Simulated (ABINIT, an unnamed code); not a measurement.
# TaAlO4 (Cmmm): G0W0 on several meshes in ABINIT

Aim: the GW shift of TaAlO4 (Cmmm) against the k mesh.

Program: ABINIT 10.8.3. Level of theory: LDA and many-body steps on it, plane waves. Results are calculated unless marked as measured.

**1. Set-up**

Symmetry: Cmmm, No. 65, orthorhombic system. Conventional cell: a = 6.449 Å, b = 6.560 Å, c = 3.014 Å, α = 90.00°, β = 90.00°, γ = 90.00°. Nearest to Ta lie 6 O at 1.99 to 2.00 Å. Nearest to Al lie 6 O at 1.95 to 1.96 Å. O has 2 Al at 1.95 Å and 1 Ta at 1.99 Å nearest. Nearest to O lie 1 Al at 1.96 Å and 2 Ta at 2.00 Å. Farther neighbours and most contacts between anions are not listed.

The cell and positions are those that the Materials Project relaxed with its own functionals (PBE, PBE+U or r2SCAN), kept fixed. Spin-orbit coupling is left out unless a step names it.

**2. Empty states on the mesh, 2×2×4 mesh, 131 bands**

This step: ABINIT 10.8.3; DFT, LDA, plane waves, norm-conserving pseudopotentials.

The sums over transitions need many empty states on a uniform mesh; this step solves for them.

The input, run.abi:

```
acell 3*1.0 Angstrom
rprim 
  3.224356000000 -3.279989000000 0.000000000000
  3.224356000000 3.279989000000 0.000000000000
  0.000000000000 0.000000000000 3.013948000000
ntypat 3
znucl 73 13 8
natom 6
typat 1 2 3 3 3 3
xred 
  0.000000000000 0.000000000000 0.000000000000
  0.500000000000 0.500000000000 0.500000000000
  0.691802000000 0.691802000000 0.000000000000
  0.798437000000 0.201563000000 0.500000000000
  0.201563000000 0.798437000000 0.500000000000
  0.308198000000 0.308198000000 0.000000000000
pp_dirpath "pseudos"
pseudos "Ta.upf, Al.upf, O.upf"
ecut 36
ngkpt 2 2 4
nshiftk 1
shiftk 0 0 0
kptopt 1
chksymbreak 0
irdden 1
istwfk *1
nband 131
prtvol 0
optdriver 6
gwr_task "HDIAGO"
paral_kgb 0
occopt 1
indata_prefix "in"
outdata_prefix "out"
tmpdata_prefix "tmp"
```

Run with:

```
OMP_NUM_THREADS=1 mpirun -n 4 abinit run.abi > log
```

Numbers of over 12 decimals in the logs are rounded to 6 here.

The program printed:

```text
.Version 10.8.3 of ABINIT. v10.8.2 released Aug 2026.

 Symmetries : space group Cm m m (# 65); Bravais oC (1-face-center ortho.)
[... echo of the input left out ...]
== DATASET  1 ==================================================================
-   mpi_nproc: 4, omp_nthreads: 1 (-1 if OMP is not activated)

--- !DatasetInfo
iteration_state: {dtset: 1, }
dimensions: {natom: 6, nkpt: 9, mband: 131, nsppol: 1, nspinor: 1, nspden: 1, mpw: 4468, }
cutoff_energies: {ecut:  36.0, pawecutdg:  -1.0, }
[...]
Direct band gap semiconductor
 Fundamental gap:     1.715 (eV)
   VBM:     5.606 (eV) at k: [ 0.0000E+00,  0.0000E+00,  0.0000E+00]
   CBM:     7.321 (eV) at k: [ 0.0000E+00,  0.0000E+00,  0.0000E+00]
 Direct gap:         1.715 (eV) at k: [ 0.0000E+00,  0.0000E+00,  0.0000E+00]

== END DATASET(S) ==============================================================
================================================================================

 -outvars: echo values of variables after computation  --------
           etotal      0.0000000000E+00
            nband         131
             nkpt           9
          spgroup          65
 [... the other variables as echoed above ...]

 Calculation completed.
```

Elapsed: 2.2 min, on 4 MPI ranks of Intel Xeon Platinum 8488C (Sapphire Rapids), shared host; peak memory 4.5 GiB; 8.9 min of CPU time.

Numbers from this step:

```yaml
gap: 1.715 eV
k_of_the_valence_top: 0, 0, 0
k_of_the_conduction_bottom: 0, 0, 0
least_direct_gap: 1.715 eV
k_points_computed: 9
lowest_point_of_the_top_converged_band_above_the_valence_top: 69.2128 eV
```

On this mesh the gap is 1.715 eV.

The density comes from a self-consistent run that is not shown.

**3. Screening, 2×2×4 mesh, 62 bands, screening to 114.3 eV**

The RPA dielectric matrix is built and inverted for each q.

This step: RPA screening on LDA, plane waves, norm-conserving pseudopotentials.

Edit run.abi of step 2 so:

```diff
@@ -24,10 +24,11 @@
 chksymbreak 0
-irdden 1
 istwfk *1
-nband 131
-prtvol 0
-optdriver 6
-gwr_task "HDIAGO"
-paral_kgb 0
 occopt 1
+irdwfk 1
+optdriver 3
+nband 62
+ecuteps 4.2
+inclvkb 2
+awtr 1
+symchi 1
 indata_prefix "in"
```

The program printed:

```text
.Version 10.8.3 of ABINIT. v10.8.2 released Aug 2026.

 Symmetries : space group Cm m m (# 65); Bravais oC (1-face-center ortho.)
[... echo of the input left out ...]
== DATASET  1 ==================================================================
-   mpi_nproc: 4, omp_nthreads: 1 (-1 if OMP is not activated)

--- !DatasetInfo
iteration_state: {dtset: 1, }
dimensions: {natom: 6, nkpt: 9, mband: 62, nsppol: 1, nspinor: 1, nspden: 1, mpw: 4468, }
cutoff_energies: {ecut:  36.0, pawecutdg:  -1.0, }
electrons: {nelect:   4.00000000E+01, charge:   0.00000000E+00, occopt:   1.00000000E+00, tsmear:   1.00000000E-02, }

 SCREENING: Calculation of the susceptibility and dielectric matrices

 Based on a program developped by R.W. Godby, V. Olevano, G. Onida, and L. Reining.
 Incorporated in ABINIT by V. Olevano, G.-M. Rignanese, and M. Torrent.
.Using double precision arithmetic ; gwpc =  8

[... cell and pseudopotentials left out ...]
--------------------------------------------------------------------------------

 ==== K-mesh for the wavefunctions ====
 Number of points in the irreducible wedge :     9
[... list of points left out ...]
 Together with  8 symmetry operations and time-reversal symmetry
 yields    16 points in the full Brillouin Zone.

 ==== Q-mesh for the screening function ====
 Number of points in the irreducible wedge :     9
[... list of points left out ...]
 Together with  8 symmetry operations and time-reversal symmetry
 yields    16 points in the full Brillouin Zone.

 setmesh: FFT mesh size selected  =    32x   32x   24
          total number of points  =        24576

 vcoul_init : cutoff-mode = AUXILIARY_FUNCTION
 q-points for optical limit:   1
     1)      0.000010    0.000020    0.000030

- screening: taking advantage of time-reversal symmetry
- Maximum band index for partially occupied states nbvw = 20
- Remaining bands to be divided among processors   nbcw = 42
- Number of bands treated by each node ~10

 Number of electrons calculated from density =   40.0000; Expected =   40.0000
 average of density, n =  0.092978
 r_s =    1.3693
 omega_plasma =   29.4135 [eV]

 calculating chi0 at frequencies [eV] :
  1    0.000000E+00    0.000000E+00
  2    0.000000E+00    2.941350E+01

--------------------------------------------------------------------------------
  q-point number  1        q = ( 0.000000, 0.000000, 0.000000) [r.l.u.]
--------------------------------------------------------------------------------
[... chi0 elements left out ...]
 For q-point:  0.000010 0.000020 0.000030
  dielectric constant =   5.4632
  dielectric constant without local fields =   5.8556

  Average fulfillment of the sum rule on Im[epsilon] for q-point    1 :     43.72  [%]
[... wings left out ...]
  q-point number  2        q = ( 0.500000, 0.000000, 0.000000) [r.l.u.]
--------------------------------------------------------------------------------
[... chi0 elements left out ...]
  Average fulfillment of the sum rule on Im[epsilon] for q-point    2 :     56.78  [%]

 [... 7 further q-points ...]
```

The job ended after 23 s (4 MPI ranks; peak memory 0.97 GiB; 92 s of CPU time).

This step gave:

```
ε∞ with local fields, on this mesh, along the program's q direction : 5.463
the same without local fields                                       : 5.856
plasma frequency                                                    : 29.41 eV
plane waves in the screening matrix                                 : 181
```

Local fields lower ε∞ by 7 %. On a Γ-centred mesh this coarse the value itself is usually too large, while a short band sum pulls it down.

**4. 2×2×4**

The self-energy is evaluated for the states that the input lists, and the levels follow from it, in one-shot runs by the linearised quasiparticle equation.

This step: G0W0 on LDA, plane waves, norm-conserving pseudopotentials.

Edit run.abi of step 3 so:

```diff
@@ -27,8 +27,15 @@
 irdwfk 1
-optdriver 3
+optdriver 4
 nband 62
+gwcalctyp 0
+ecutsigx 36
+symsigma 1
+nkptgw 1
+kptgw 
+  0.0000000000 0.0000000000 0.0000000000
+bdgw 
+  19 22
 ecuteps 4.2
-inclvkb 2
-awtr 1
-symchi 1
+irdscr 1
+ppmodel 1
 indata_prefix "in"
```

The program printed:

```text
.Version 10.8.3 of ABINIT. v10.8.2 released Aug 2026.

 Symmetries : space group Cm m m (# 65); Bravais oC (1-face-center ortho.)
[... echo of the input left out ...]
== DATASET  1 ==================================================================
-   mpi_nproc: 4, omp_nthreads: 1 (-1 if OMP is not activated)

--- !DatasetInfo
iteration_state: {dtset: 1, }
dimensions: {natom: 6, nkpt: 9, mband: 62, nsppol: 1, nspinor: 1, nspden: 1, mpw: 4468, }
cutoff_energies: {ecut:  36.0, pawecutdg:  -1.0, }
electrons: {nelect:   4.00000000E+01, charge:   0.00000000E+00, occopt:   1.00000000E+00, tsmear:   1.00000000E-02, }

 SIGMA: Calculation of the GW corrections

 Based on a program developped by R.W. Godby, V. Olevano, G. Onida, and L. Reining.
 Incorporated in ABINIT by V. Olevano, G.-M. Rignanese, and M. Torrent.
.Using double precision arithmetic ; gwpc =  8

[... cell and pseudopotentials left out ...]
--------------------------------------------------------------------------------

 ==== K-mesh for the wavefunctions ====
 Number of points in the irreducible wedge :     9
[... list of points left out ...]
 Together with  8 symmetry operations and time-reversal symmetry
 yields    16 points in the full Brillouin Zone.

 ==== Q-mesh for screening function ====
 Number of points in the irreducible wedge :     9
[... list of points left out ...]
 Together with  8 symmetry operations and time-reversal symmetry
 yields    16 points in the full Brillouin Zone.

 vcoul_init : cutoff-mode = AUXILIARY_FUNCTION
 q-points for optical limit:   1
     1)      0.000010    0.000020    0.000030
 setmesh: FFT mesh size selected  =    48x   48x   32
          total number of points  =        73728

 Number of electrons calculated from density =   40.0000; Expected =   40.0000
 average of density, n =  0.092978
 r_s =    1.3693
 omega_plasma =   29.4135 [eV]

 === KS Band Gaps ===
  >>>> For spin  1
   Minimum direct gap =   1.7152 [eV], located at k-point      :   0.0000  0.0000  0.0000
   Fundamental gap    =   1.7152 [eV], Top of valence bands at :   0.0000  0.0000  0.0000
                                       Bottom of conduction at :   0.0000  0.0000  0.0000
 SIGMA fundamental parameters:
 PLASMON POLE MODEL  1
 number of plane-waves for SigmaX                 4431
 number of plane-waves for SigmaC and W            181
 number of plane-waves for wavefunctions          4431
 number of bands                                    62
 number of independent spin polarizations            1
 number of spinorial components                      1
 number of k-points in IBZ                           9
 number of q-points in IBZ                           9
 number of symmetry operations                       8
 number of k-points in BZ                           16
 number of q-points in BZ                           16
 number of frequencies for dSigma/dE                 9
 frequency step for dSigma/dE [eV]                0.25
 number of omega for Sigma on real axis              0
 max omega for Sigma on real axis  [eV]           0.00
 zcut for avoiding poles [eV]                     0.10

 EPSILON^-1 parameters (SCR file):
 dimension of the eps^-1 matrix on file            181
 dimension of the eps^-1 matrix used               181
 number of plane-waves for wavefunctions          4431
 number of bands                                    62
 number of q-points in IBZ                           9
 number of frequencies                               2
 number of real frequencies                          1
 number of imag frequencies                          1

 matrix elements of self-energy operator (all in [eV])

 Perturbative Calculation

--- !SelfEnergy_ee
iteration_state: {dtset: 1, }
kpoint     : [   0.000,    0.000,    0.000, ]
spin       : 1
KS_gap     :    1.715
QP_gap     :    3.635
Delta_QP_KS:    1.920
data: !SigmaeeData |
     Band     E0 <VxcDFT>   SigX SigC(E0)      Z dSigC/dE  Sig(E)    E-E0       E
       19   5.090 -20.555 -25.782   5.113   0.792  -0.263 -20.645  -0.090   4.999
       20   5.606 -20.128 -25.365   5.259   0.783  -0.277 -20.111   0.017   5.623
       21   7.321 -15.462  -9.539  -3.584   0.828  -0.208 -13.525   1.937   9.258
       22   9.624 -17.052 -10.495  -3.846   0.819  -0.221 -14.832   2.219  11.843

== END DATASET(S) ==============================================================
================================================================================

 -outvars: echo values of variables after computation  --------
           etotal      0.0000000000E+00
            nband          62
             nkpt           9
          spgroup          65
 [... the other variables as echoed above ...]

 Calculation completed.
```

Wall time 3.9 s (4 MPI ranks); peak memory 0.66 GiB.

This step gave:

```
G0W0 gap on the points computed              : 3.635 eV
starting gap on the mesh                     : 1.715 eV
k of the valence top                         : 0, 0, 0
k of the conduction bottom                   : 0, 0, 0
Z at the valence top                         : 0.783
Z at the conduction bottom                   : 0.828
least direct G0W0 gap on the computed points : 3.635 eV
```

The gap on the mesh goes from 1.72 eV to 3.63 eV, a correction of +1.92 eV.

**5. Empty states on the mesh, 2×2×2 mesh, 68 bands**

This step: DFT, LDA, plane waves, norm-conserving pseudopotentials.

Edit run.abi of step 4 so:

```diff
@@ -19,3 +19,3 @@
 ecut 36
-ngkpt 2 2 4
+ngkpt 2 2 2
 nshiftk 1
@@ -24,18 +24,10 @@
 chksymbreak 0
+iscf -2
+irdden 1
 istwfk *1
-occopt 1
-irdwfk 1
-optdriver 4
-nband 62
-gwcalctyp 0
-ecutsigx 36
-symsigma 1
-nkptgw 1
-kptgw 
-  0.0000000000 0.0000000000 0.0000000000
-bdgw 
-  19 22
-ecuteps 4.2
-irdscr 1
-ppmodel 1
+nband 68
+nbdbuf 6
+tolwfr 1e-09
+nstep 60
+prtvol 0
 indata_prefix "in"
```

The program printed:

```text
.Version 10.8.3 of ABINIT. v10.8.2 released Aug 2026.

 Symmetries : space group Cm m m (# 65); Bravais oC (1-face-center ortho.)
[... echo of the input left out ...]
== DATASET  1 ==================================================================
-   mpi_nproc: 4, omp_nthreads: 1 (-1 if OMP is not activated)

--- !DatasetInfo
iteration_state: {dtset: 1, }
dimensions: {natom: 6, nkpt: 6, mband: 68, nsppol: 1, nspinor: 1, nspden: 1, mpw: 4468, }
cutoff_energies: {ecut:  36.0, pawecutdg:  -1.0, }
[...]
1.23838    1.32074    1.33832    1.33987    1.35156    1.36787    1.38041    1.42545
   1.43571    1.46140    1.47199    1.51197    1.51946    1.53604    1.58683    1.60461
   1.62092    1.64929    1.69422    1.73285
 prteigrs : prtvol=0 or 1, do not print more k-points.

== END DATASET(S) ==============================================================
================================================================================

 -outvars: echo values of variables after computation  --------
            nband          68
             nkpt           6
          spgroup          65
 [... the other variables as echoed above ...]

 Calculation completed.
```

It took 17 s on 4 MPI ranks; peak memory 0.35 GiB; 68 s of CPU time.

This step gave:

```yaml
gap: 1.715 eV
k_of_the_valence_top: 0, 0, 0
k_of_the_conduction_bottom: 0, 0, 0
least_direct_gap: 1.715 eV
k_points_computed: 6
lowest_point_of_the_top_converged_band_above_the_valence_top: 36.19 eV
```

On this mesh the gap is 1.715 eV.

**6. Screening, 2×2×2 mesh, 62 bands, screening to 114.3 eV**

This step: RPA screening on LDA, plane waves, norm-conserving pseudopotentials.

Edit run.abi of step 5 so:

```diff
@@ -24,10 +24,11 @@
 chksymbreak 0
-iscf -2
-irdden 1
 istwfk *1
-nband 68
-nbdbuf 6
-tolwfr 1e-09
-nstep 60
-prtvol 0
+occopt 1
+irdwfk 1
+optdriver 3
+nband 62
+ecuteps 4.2
+inclvkb 2
+awtr 1
+symchi 1
 indata_prefix "in"
```

The program printed:

```text
.Version 10.8.3 of ABINIT. v10.8.2 released Aug 2026.

 Symmetries : space group Cm m m (# 65); Bravais oC (1-face-center ortho.)
[... echo of the input left out ...]
== DATASET  1 ==================================================================
-   mpi_nproc: 4, omp_nthreads: 1 (-1 if OMP is not activated)

--- !DatasetInfo
iteration_state: {dtset: 1, }
dimensions: {natom: 6, nkpt: 6, mband: 62, nsppol: 1, nspinor: 1, nspden: 1, mpw: 4468, }
cutoff_energies: {ecut:  36.0, pawecutdg:  -1.0, }
electrons: {nelect:   4.00000000E+01, charge:   0.00000000E+00, occopt:   1.00000000E+00, tsmear:   1.00000000E-02, }

 SCREENING: Calculation of the susceptibility and dielectric matrices

 Based on a program developped by R.W. Godby, V. Olevano, G. Onida, and L. Reining.
 Incorporated in ABINIT by V. Olevano, G.-M. Rignanese, and M. Torrent.
.Using double precision arithmetic ; gwpc =  8

[... cell and pseudopotentials left out ...]
--------------------------------------------------------------------------------

 ==== K-mesh for the wavefunctions ====
 Number of points in the irreducible wedge :     6
[... list of points left out ...]
 Together with  8 symmetry operations and time-reversal symmetry
 yields     8 points in the full Brillouin Zone.

 ==== Q-mesh for the screening function ====
 Number of points in the irreducible wedge :     6
[... list of points left out ...]
 Together with  8 symmetry operations and time-reversal symmetry
 yields     8 points in the full Brillouin Zone.

 setmesh: FFT mesh size selected  =    32x   32x   24
          total number of points  =        24576

 vcoul_init : cutoff-mode = AUXILIARY_FUNCTION
 q-points for optical limit:   1
     1)      0.000010    0.000020    0.000030

- screening: taking advantage of time-reversal symmetry
- Maximum band index for partially occupied states nbvw = 20
- Remaining bands to be divided among processors   nbcw = 42
- Number of bands treated by each node ~10

 Number of electrons calculated from density =   40.0000; Expected =   40.0000
 average of density, n =  0.092978
 r_s =    1.3693
 omega_plasma =   29.4135 [eV]

 calculating chi0 at frequencies [eV] :
  1    0.000000E+00    0.000000E+00
  2    0.000000E+00    2.941350E+01

--------------------------------------------------------------------------------
  q-point number  1        q = ( 0.000000, 0.000000, 0.000000) [r.l.u.]
--------------------------------------------------------------------------------
[... chi0 elements left out ...]
 For q-point:  0.000010 0.000020 0.000030
  dielectric constant =   6.6935
  dielectric constant without local fields =   7.2387

  Average fulfillment of the sum rule on Im[epsilon] for q-point    1 :     43.82  [%]
[... wings left out ...]
  q-point number  2        q = ( 0.500000, 0.000000, 0.000000) [r.l.u.]
--------------------------------------------------------------------------------
[... chi0 elements left out ...]
  Average fulfillment of the sum rule on Im[epsilon] for q-point    2 :     56.81  [%]

 [... 4 further q-points ...]
```

Elapsed: 12 s, on 4 MPI ranks; peak memory 0.79 GiB; 47 s of CPU time.

This step gave:

| Item | Value |
| --- | --- |
| ε∞ with local fields, on this mesh, along the program's q direction | 6.694 |
| the same without local fields | 7.239 |
| plasma frequency | 29.41 eV |
| plane waves in the screening matrix | 181 |

[end of part 1 of 2]

[Paths, hosts, dates, memory and timing lines, banners, echoed tables and standing remarks are left out of the program output.]

[Logs are printed without paths, hosts, clocks, repeated set-up lines and the standing remarks that a program may print on its own settings, such as how far it seeks lower states.]

[Runs of the session that timed out or met a known fault of the program may be left out.]

[Hosts, paths, dates, database ids (printed as entryN), source tags and the programs' standing remarks are cut or masked in the printed files.]

[G0W0 gaps are taken among the corrected bands and points alone; a level outside them can change the order at an edge.]

[Where the unnamed code stands beside ABINIT at settings called matched, ABINIT's density can come from a denser mesh and the files from another edition; pairs whose starting gaps differed by over 0.03 eV were left out, so agreement reads better than it is.]
